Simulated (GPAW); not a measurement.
Computed results, one entry a study.

```
How CaO (Lime) absorbs and reflects light
1.0
     0.00000    2.40650    2.40650
     2.40650    0.00000    2.40650
     2.40650    2.40650    0.00000
Ca O
1 1
Direct
  0.00000 0.00000 0.00000
  0.50000 0.50000 0.50000
# method: DFT, PBE, plane-wave PAW (GPAW data sets), scalar-relativistic, RPA, optical limit
# program: GPAW 26.7.0
# settings: response mesh 12×12×12, line width 0.15 eV, local field cutoff 50 eV, cutoff 500 eV, RPA kernel
# cost: 1 run, 7 s in all on 1 thread of Arm Neoverse V1, shared host (the runs of this entry)
# notes: In this version of GPAW the matrix elements of the optical limit are incomplete, which can lower ε − 1 by up to a tenth where first-row anions or d states rule, and shift it by more in d metals. Excitons and phonon-assisted transitions are missing; PBE gaps are as a rule too small, which pulls the onset down and ε∞ up. Distinct maxima of Im ε, read by a parabola through the highest points, lie at 8.53 eV (5.1) and 9.46 eV (6.2).
# electronic dielectric constant ε∞, mean over x, y and z (by symmetry where fewer were run) (RPA): 3.61
# main peak of Im epsilon, first axis: 9.46 eV
```

[Machine, clock and banner lines and Python warnings are left out of the logs.]

[Logs are printed without paths, hosts, clocks, repeated set-up lines and the standing remarks that a program may print on its own settings, such as how far it seeks lower states.]

[Hosts, paths, dates, database ids (printed as entryN), source tags and the programs' standing remarks are cut or masked in the printed files.]
